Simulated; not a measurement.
# GaP: what the settings do to the optical spectrum

How far do the settings move the optical read-outs of GaP?

Main program and level: unnamed code; DFT, PBE, plane-wave PAW, default files, scalar-relativistic, independent-particle optical response without local fields.

### Step 1. The structure

It takes space group F-43m (No. 216, cubic). Conventional cell: a = 5.451 Å, b = 5.451 Å, c = 5.451 Å, α = 90.00°, β = 90.00°, γ = 90.00°. Ga has 4 P at 2.36 Å nearest. Nearest to P lie 4 Ga at 2.36 Å. Farther neighbours are not listed.

### Step 2. Spectrum

The spectrum is a sum over vertical transitions between filled and empty bands at the fixed density, so many empty bands are needed.

File input.yaml:

```yaml
crystal:
  lattice:
    - [0.0, 2.72525, 2.72525]
    - [2.72525, 0.0, 2.72525]
    - [2.72525, 2.72525, 0.0]
  atoms:
    - { symbol: Ga, position: [0.0, 0.0, 0.0] }
    - { symbol: P, position: [0.75, 0.75, 0.75] }
kpoints:
  mp_grid: { grid: [7, 7, 7] }
scf:
  occupations: { method: fixed }
hamiltonian:
  xc: pbe
  pseudopotentials: { kind: paw }
output:
  optics:
    e_range: [0, 20]
    de: 0.05
    sigma: 0.15
    nscf_kmesh: { grid: [8, 8, 8] }
    bands: { spectra_wanted_up_to: 20 }
```

Command:

```sh
dft run input.yaml --threads 4 --pin off --max-ram 8192MiB --backend cpu --events-out ev --progress --plain --runs-dir out
```

Numbers of over 12 decimals in the logs are rounded to 6 here.

Log:

```text
[...]
Crystal: 2 atoms, lattice volume = 40.481 Å³
Basis set: ecut = 420 eV, 749 PW (Γ)
Bands: 13, of which v1, the nominal top of the filled ones, is band 9 counted from 1 (8 counted from 0)
[...]
Space group: F-43m (ITA 216), of the structure as read, at distance tolerance 3.4e-5 Å
k-points: 20 of 343 (time reversal used)
[...]
preconditioner: auto → none  [insulator: Δε(μ)=1.580 eV  Ē_g=15.508 eV  n_scr=14 (ndim 8)  ℏωp=24.8 eV  f_vac=0.011  ε∞_Penn≈3.5]
[...]
SCF 1 converged in 9 iterations: F = -4539.544212 eV  dr2 = 7.82e-12
[...]
SCF converged after 9 iterations
Free energy (F): -4539.544212 eV
[...]
Fermi energy:    7.087828 eV
[...]
(head of the table of spectra)
# eps_inf(xx yy zz) = 10.897215 10.897215 10.897215
# eps_inf_bands = all
# eps_inf_summed_bands(xx yy zz) = 10.850617 10.850617 10.850617
# eps_inf_completed(xx yy zz) = 10.897215 10.897215 10.897215
# k_sum = mesh_cells
# eps2_relative_error = 0.0035
# eps_inf_relative_error = 0.0037
# f_sum_n_eff(xx yy zz) = 8.717012 8.717012 8.717012 of n_electrons = 18.000000
# f_sum_n_eff_momentum_only(xx yy zz) = 8.952867 8.952867 8.952867
# n_bands = 30
# n_bands_set_by = photon_energy
# valid_up_to_ev = 29.045713
# evaluated_top_ev = 48.100000
# all_electron_strengths = true
# band_completion = completed
# lanczos_steps = 7
# wanted_up_to_ev = 20.000000
# change_inside_cells = 0.0003 (estimated)
```

Run time: 3.5 s. Hardware: 4 threads of AMD EPYC 7R13 (Zen 3), shared host; peak memory 0.61 GiB.

Numbers from this step:

| Quantity | Value |
| --- | --- |
| electronic dielectric constant ε∞, mean over x, y and z (by symmetry where fewer were run) | 10.90 |
| absorption onset, first axis (α over 10⁴ cm⁻¹, or the direct gap if that lies higher) | 1.906 eV |
| main peak of Im epsilon, first axis | 4.480 eV |
| centre of weight of the strongest loss peak in the window | 15.98 eV |
| photocurrent from vertical transitions in a film 500 nm thick on a perfect mirror (two passes), AM1.5G, no front reflection, all carriers collected | 16.70 mA/cm² |
| least direct gap on the mesh | 1.828 eV |
| bands summed | 30 |
| spectra valid up to | 29.05 eV |
| program's estimate of the k-sum error in Im epsilon | 0.35 % |
| electrons in the f-sum | 8.717 |

The Im ε, any direction by photon energy; read off at these points:

```
photon energy (eV)  Im ε, any direction
               1.5               2.2e-4
               2.0                0.616
               2.5                 1.87
               3.0                 13.4
               3.5                 11.1
               4.0                 18.0
               4.5                 37.3
               5.0                 14.4
               5.5                 11.8
               6.0                 10.2
               6.5                 6.55
               7.0                 4.58
               7.5                 3.35
               8.0                 2.62
               8.5                 2.61
               9.0                 2.14
               9.5                 1.60
              10.0                 1.49
              10.5                 1.11
              11.0                0.902
              11.5                0.726
              12.0                0.593
              12.5                0.549
              13.0                0.426
              13.5                0.361
              14.0                0.323
              14.5                0.272
              15.0                0.229
              15.5                0.182
              16.0                0.188
              16.5                0.211
              17.0                0.224
              17.5                0.242
              18.0                0.174
              18.5                0.199
              19.0                0.269
              19.5                0.189
              20.0                0.207
```

The Im ε, any direction has its highest peak at 4.5 eV. 

### Step 3. Spin-orbit coupling

Does spin-orbit coupling matter here? It needs spinor wave functions, so it costs several times more.

This step: DFT, PBE, plane-wave PAW, default files, with spin-orbit coupling, independent-particle optical response without local fields.

input.yaml: that of step 2 with these lines changed.

```diff
@@ -14,3 +14,6 @@
   xc: pbe
-  pseudopotentials: { kind: paw }
+  pseudopotentials: { kind: paw_fr }
+magnetization:
+  noncollinear: true
+  spin_orbit: true
 output:
```

Log:

```text
[...]
Crystal: 2 atoms, lattice volume = 40.481 Å³
Basis set: ecut = 420 eV, 749 PW (Γ)
Bands: 26, of which v1, the nominal top of the filled ones, is band 18 counted from 1 (17 counted from 0)
[...]
k-points: 20 of 343 (time reversal used)
[...]
SCF 1 converged in 9 iterations: F = -4539.628155 eV  dr2 = 1.96e-12
[...]
SCF converged after 9 iterations
Magnetization: |M| = 0.0000 μB,  M = (+0.0000, +0.0000, +0.0000) μB
[...]
Free energy (F): -4539.628155 eV
[...]
Fermi energy:    7.115325 eV
[...]
(head of the table of spectra)
# eps_inf(xx yy zz) = 10.898200 10.898200 10.898200
# eps_inf_bands = all
# eps_inf_summed_bands(xx yy zz) = 10.851602 10.851602 10.851602
# eps_inf_completed(xx yy zz) = 10.898200 10.898200 10.898200
# k_sum = mesh_cells
# eps2_relative_error = 0.0034
# eps_inf_relative_error = 0.0037
# f_sum_n_eff(xx yy zz) = 8.717323 8.717323 8.717323 of n_electrons = 18.000000
# f_sum_n_eff_momentum_only(xx yy zz) = 8.952943 8.952943 8.952943
# n_bands = 60
# n_bands_set_by = photon_energy
# valid_up_to_ev = 29.018336
# evaluated_top_ev = 48.200000
# all_electron_strengths = true
# band_completion = completed
# lanczos_steps = 7
# wanted_up_to_ev = 20.000000
# change_inside_cells = 0.0003 (estimated)
```

Wall time 18 s (4 threads); peak memory 0.99 GiB; 67 s of CPU time.

This step gave:

```
main peak of Im epsilon, first axis                                                                                                                 : 4.481 eV
centre of weight of the strongest loss peak in the window                                                                                           : 15.97 eV
photocurrent from vertical transitions in a film 500 nm thick on a perfect mirror (two passes), AM1.5G, no front reflection, all carriers collected : 17.00 mA/cm²
least direct gap on the mesh                                                                                                                        : 1.801 eV
bands summed                                                                                                                                        : 60
spectra valid up to                                                                                                                                 : 29.02 eV
program's estimate of the k-sum error in Im epsilon                                                                                                 : 0.34 %
```

The runs together. Table of Im ε by photon energy; read off at these points:

```
photon energy (eV)  base run  spin-orbit coupling
               1.5    2.2e-4               3.5e-4
               2.0     0.616                0.614
               2.5      1.87                 1.89
               3.0      13.4                 13.4
               3.5      11.1                 11.1
               4.0      18.0                 17.9
               4.5      37.3                 37.2
               5.0      14.4                 14.4
               5.5      11.8                 11.8
               6.0      10.2                 10.2
               6.5      6.55                 6.56
               7.0      4.58                 4.58
               7.5      3.35                 3.36
               8.0      2.62                 2.62
               8.5      2.61                 2.61
               9.0      2.14                 2.14
               9.5      1.60                 1.61
              10.0      1.49                 1.49
              10.5      1.11                 1.11
              11.0     0.902                0.903
              11.5     0.726                0.727
              12.0     0.593                0.593
              12.5     0.549                0.548
              13.0     0.426                0.427
              13.5     0.361                0.361
              14.0     0.323                0.323
              14.5     0.272                0.273
              15.0     0.229                0.229
              15.5     0.182                0.182
              16.0     0.188                0.194
              16.5     0.211                0.212
              17.0     0.224                0.229
              17.5     0.242                0.229
              18.0     0.174                0.188
              18.5     0.199                0.197
              19.0     0.269                0.213
              19.5     0.189                0.202
              20.0     0.207                0.204
```

ε∞ stays at 10.9, the least direct gap goes from 1.83 to 1.80 eV, the onset stays at 1.91 eV and the main peak stays at 4.48 eV, at 5 times the base run's time.

### Step 4. Summary of results

```json
{
 "electronic dielectric constant ε∞, mean over x, y and z (by symmetry where fewer were run) (independent particles)": "10.9",
 "absorption onset, first axis (α over 10⁴ cm⁻¹, or the direct gap if that lies higher)": "1.91 eV",
 "main peak of Im epsilon, first axis": "4.48 eV",
 "centre of weight of the strongest loss peak in the window, first axis": "16.0 eV",
 "photocurrent from vertical transitions in a film 500 nm thick on a perfect mirror (two passes), AM1.5G, no front reflection, all carriers collected": "16.7 mA/cm²"
}
```

In words: ε∞ changes by under 1 % in “spin-orbit coupling”. The absorption coefficient passes 10⁴ cm⁻¹ at 1.91 eV, inside the visible range. Excitons and phonon-assisted transitions are missing, and so are local fields; PBE gaps are as a rule too small, which pulls the onset down and ε∞ up. In the base run ε includes the program's bounded estimate of what the bands above those summed add.

[Logs are printed without paths, hosts, clocks, repeated set-up lines and the standing remarks that a program may print on its own settings, such as how far it seeks lower states.]

[Hosts, paths, dates, database ids (printed as entryN), source tags and the programs' standing remarks are cut or masked in the printed files.]
